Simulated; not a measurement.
# FePt: energy of reversing alternate rows of Fe moments, from force-theorem exchange couplings

Ordered FePt, with alternating planes of Fe and Pt, is a hard magnet used in magnetic recording. Spin models of its switching and thermal disorder need energies at large angles between moments, yet their exchange couplings usually come from infinitesimal rotations. A severe test is to turn half the Fe moments right over and ask whether the couplings still give the energy.

Here the moments reverse in alternate rows within each Fe plane, in a cell of four atoms. The energy is sought per Fe atom, relative to all moments parallel. Starting structures of one or more of the runs came from the Crystallography Open Database; the cell is the measured one, not relaxed.

| quantity | symbol | value | unit | origin |
| --- | --- | --- | --- | --- |
| sum of nJ over the other shells, out to 10.9 Å | $R$ | 1.46 | meV | computed [1] |
| Fe sphere moment, parallel state | $m_F$ | 2.95 | μB | computed [2] |
| the same in the antiparallel arrangement | $m_A$ | 2.89 | μB | computed [3] |
| the same in the reference state of the couplings | $m_R$ | 2.93 | μB | computed [1] |

[1] Computed: unnamed code, PBEsol, k mesh 12×12×5, smearing 0.1 eV, force theorem on the antiferromagnetic state.

[2] Computed: unnamed code, PBEsol, k mesh 12×12×10, smearing 0.1 eV.

[3] Computed: unnamed code, PBEsol, k mesh 12×6×10, smearing 0.1 eV.

Constants: $k_B$ = 8.6173×10⁻⁵ eV/K.

The couplings below belong to $E=-\sum_{i\neq j}J_{ij}\,\mathbf e_i\cdot\mathbf e_j$, with unit vectors $\mathbf e_i$ and a sum over ordered pairs. The number $n$ counts the neighbours of one atom that become antiparallel.

Fe–Fe couplings (E = −Σ over ordered pairs i ≠ j of J_ij e_i·e_j (unit vectors, each pair counted twice, J > 0 parallel)) and the mean number of antiparallel neighbours of one atom in the arrangement (computed: unnamed code, PBEsol, k mesh 12×12×5, smearing 0.1 eV, force theorem on the antiferromagnetic state):

| shell | distance (Å) | neighbours z | J (meV) | antiparallel n |
| --- | --- | --- | --- | --- |
| 1 | 2.724 | 4 | 21.12 | 2 |
| 2 | 3.852 | 4 | 1.864 | 4 |
| 3 | 4.610 | 8 | 4.235 | 4 |
| 4 | 5.355 | 8 | −7.818 | 8 |
| 5 | 6.090 | 8 | 1.713 | 4 |

Pairs directly above one another, and pairs two lattice steps apart along a row or across the rows, stay parallel and drop out.

## A student's solution

> Reversing a neighbour changes $\mathbf e_i\cdot\mathbf e_j$ by $-2$, which gives a factor 2. The energy expression counts each pair twice, which gives another factor 2. The listed shells give
>
> $$\sum nJ=2\times21.12+4\times1.864+4\times4.235+8\times(-7.818)+4\times1.713=10.94\ \text{meV}.$$
>
> With the other shells,
>
> $$\Delta E=4\times(10.94+1.46)=49.60\ \text{meV per Fe atom}.$$

## Two spins settle the counting

The sum over shells is right; the factor 4 is not. Summing over the neighbours of every atom already visits each pair twice, once from either end. The student has applied that double count again.

Two spins alone would have shown it. Their energy is $E=-2J\,\mathbf e_1\cdot\mathbf e_2$, which rises from $-2J$ to $+2J$ when one is reversed. The change is $4J$ for the pair, hence $2J$ per atom, whereas the student's rule gives $4J$ per atom.

## From small rotations to a reversal

The magnetic force theorem obtains the change of total energy under small rotations, to second order in the angles, from band energies. In its simplest form only the potential is turned, and the moments need not follow it exactly. Here the directions of the Fe moments themselves were constrained, while the Pt moments were allowed to follow them. The second derivatives with respect to the angles define $J_{ij}$.

Using these couplings for a reversal assumes the Heisenberg form at all angles. Each reversed neighbour then adds $2J$ to the sum belonging to one atom:

$$\Delta E=2\sum_n n_nJ_n .$$

## The working redone

The fourth shell makes the largest single contribution. Its pairs have a Pt atom exactly midway between them, which makes a strong coupling at this distance plausible. Alone it would give

$$\Delta E_1=2\times8\times(-7.818)=-125.1\ \text{meV}.$$

With all shells,

$$\Delta E=2\times(10.94+1.46)=24.80\ \text{meV}.$$

The change of sign shows how much cancels. In $\sum nJ$ the fourth shell contributes $-62.54$ meV, and the other listed shells together about $+73$ meV.

The Fe moments differ slightly between the states. Since $J$ between unit vectors scales as the product of the two moments, a rough correction is

$$c=\frac{m_F^2+m_A^2}{2m_R^2}=\frac{2.95^2+2.89^2}{2\times2.93^2}=0.993,$$

$$\Delta E_c=0.993\times24.80=24.63\ \text{meV}.$$

As a temperature, the uncorrected energy is

$$\frac{|\Delta E|}{k_B}=\frac{24.80\times10^{-3}\ \text{eV}}{8.6173\times10^{-5}\ \text{eV/K}}=288\ \text{K}.$$

This is a conversion of one energy difference, not an estimate of the Curie temperature.

## Against the total energies

The reference is the difference between self-consistent PBEsol calculations of the two collinear arrangements, taken as free energies at the same smearing as the couplings.

| quantity | by hand | reference | unit | hand value less reference |
| --- | --- | --- | --- | --- |
| energy difference per magnetic atom, dominant shell | −125.1 | 6.793 (a) | meV | −132 |
| energy difference per magnetic atom, all shells | 24.80 | 6.793 (a) | meV | +18.0 (+265 %) |

(a) Full calculation: unnamed code, PBEsol, k mesh 12×6×10, smearing 0.1 eV, difference of self-consistent total energies of the two collinear states.

The couplings correctly place the parallel arrangement lower, but the energy is too large by 18.0 meV, more than the whole reference value. With an error of that size, the correct sign is no evidence that the method can be relied on for it.

The comparison holds for hot electrons: the smearing of 0.1 eV is a Fermi–Dirac width and acts as an electronic temperature far above room temperature. The entropy terms of the two arrangements then differ by more than the reference itself, and extrapolating the full calculations to zero smearing raises the reference by more than its own value. The hand value would still lie above it, but by less. That is not a fair measure of the miss either, because the couplings belong to 0.1 eV. The 18.0 meV therefore describe the miss at this smearing only.

## What could produce the miss

**Cancellation makes the result fragile.** By the formula, 1 meV in $J_1$ moves $\Delta E$ by 4 meV, and 1 meV in $J_4$ moves it by 16 meV. Making $J_4$ more negative by little more than 1 meV would remove the miss. The number of empty states in the force-theorem sums is not to blame: in the full calculation, including higher ones hardly changes the couplings. Pairs farther apart than 10.9 Å are left out, however, and where so much cancels they may matter too.

**The size of the Fe moments is not the cause.** The correction above shows this: it lowers the estimate by only 0.17 meV.

**The couplings belong to a third state.** They were obtained about an antiferromagnetic state whose cell is doubled along the stacking axis, so that whole Fe planes alternate. The energy difference connects the parallel state with alternating rows. Neither end is the state from which the small rotations were made. Nor is that state a minimum: small tilts of the Fe moments lower its energy, and a wave of tilts within the planes lowers it more than turning whole planes does. The second derivatives still exist there, but they describe an unstable arrangement. In addition, no search for a lower self-consistent solution was made for any of the three arrangements, so an error from that side is not excluded.

The choice of state matters if a pair also has a biquadratic energy $b\sin^2\theta$. Near $\theta=0$, the pair energy $-2J\cos\theta+b\sin^2\theta$ rises as $(J+b)\theta^2$, so small rotations report $J+b$. Near $\theta=\pi$ the same expansion reports $J-b$. The term itself vanishes in both collinear states.

First-shell pairs are parallel in the state used for the couplings, so a positive $b$ would make their contribution too large. Third- and fourth-shell pairs join neighbouring planes and are antiparallel there, so for them a negative $b$ would do the same.

The full calculations show an error between the planes. Turning alternate planes against each other by small angles lowers the energy of the layered state, so the Heisenberg form would put the parallel state below it. The free energies at 0.1 eV smearing put the parallel state above it, by about 8 meV per Fe atom. Extrapolation to zero smearing keeps this order but leaves a much smaller difference. (The order is that of this level of theory; real FePt is a ferromagnet.) Applied to a full reversal, the couplings between planes therefore favour parallel moments too strongly. In pairs that reverse, such an error makes $\Delta E$ too large, as found. How much of the miss it explains depends on how it is shared among the shells, which these free energies do not show.

**Platinum may contribute.** By symmetry its moment vanishes in both antiferromagnetic arrangements, but in the parallel state it is about 0.4 μB. The couplings include the Pt response only for small rotations about a state without Pt moments. If the response levels off in the full field of the Fe moments, the lowering of the parallel state is overestimated and the estimate becomes too large. That would have the sign of the miss, but it remains a conjecture.

For this reversal in FePt, then, couplings from the layered antiferromagnetic state do not give a usable energy at a smearing of 0.1 eV. For colder electrons, couplings and reference have not been compared on equal terms.

## The next calculation

The couplings should next be computed about both end states, parallel and row-alternating, and averaged for each pair that reverses. One end reports $J+b$ and the other $J-b$, so the biquadratic part cancels. Compared with the present couplings, a positive $b$ in the first shell or a negative $b$ between the planes would each show as a lower contribution. If biquadratic terms are the main cause of the miss, $\Delta E$ must fall towards the reference at the same smearing.

Couplings and reference should then be repeated together at a smaller smearing, with a k mesh dense enough for it. Only that would show how large the miss is for colder electrons.

Wall times in the study that this comes from, which may hold more runs than are used here (PBEsol, spin-polarised, FePt, cutoff 420 eV), all on 4 threads of Arm Neoverse V1, shared host:

| run | atoms | k-mesh | wall time |
| --- | --- | --- | --- |
| SCF | 2 | 12×12×10 | 5.3 s |
| SCF | 4 | 12×12×5 | 5.8 s |
| SCF | 4 | 12×6×10 | 14 s |
| SCF, exchange couplings and bands, from a saved state | 4 | 12×12×5 | 8.1 min |

Each time is that of one step. Some steps read the files of earlier runs, which need not all be listed here.
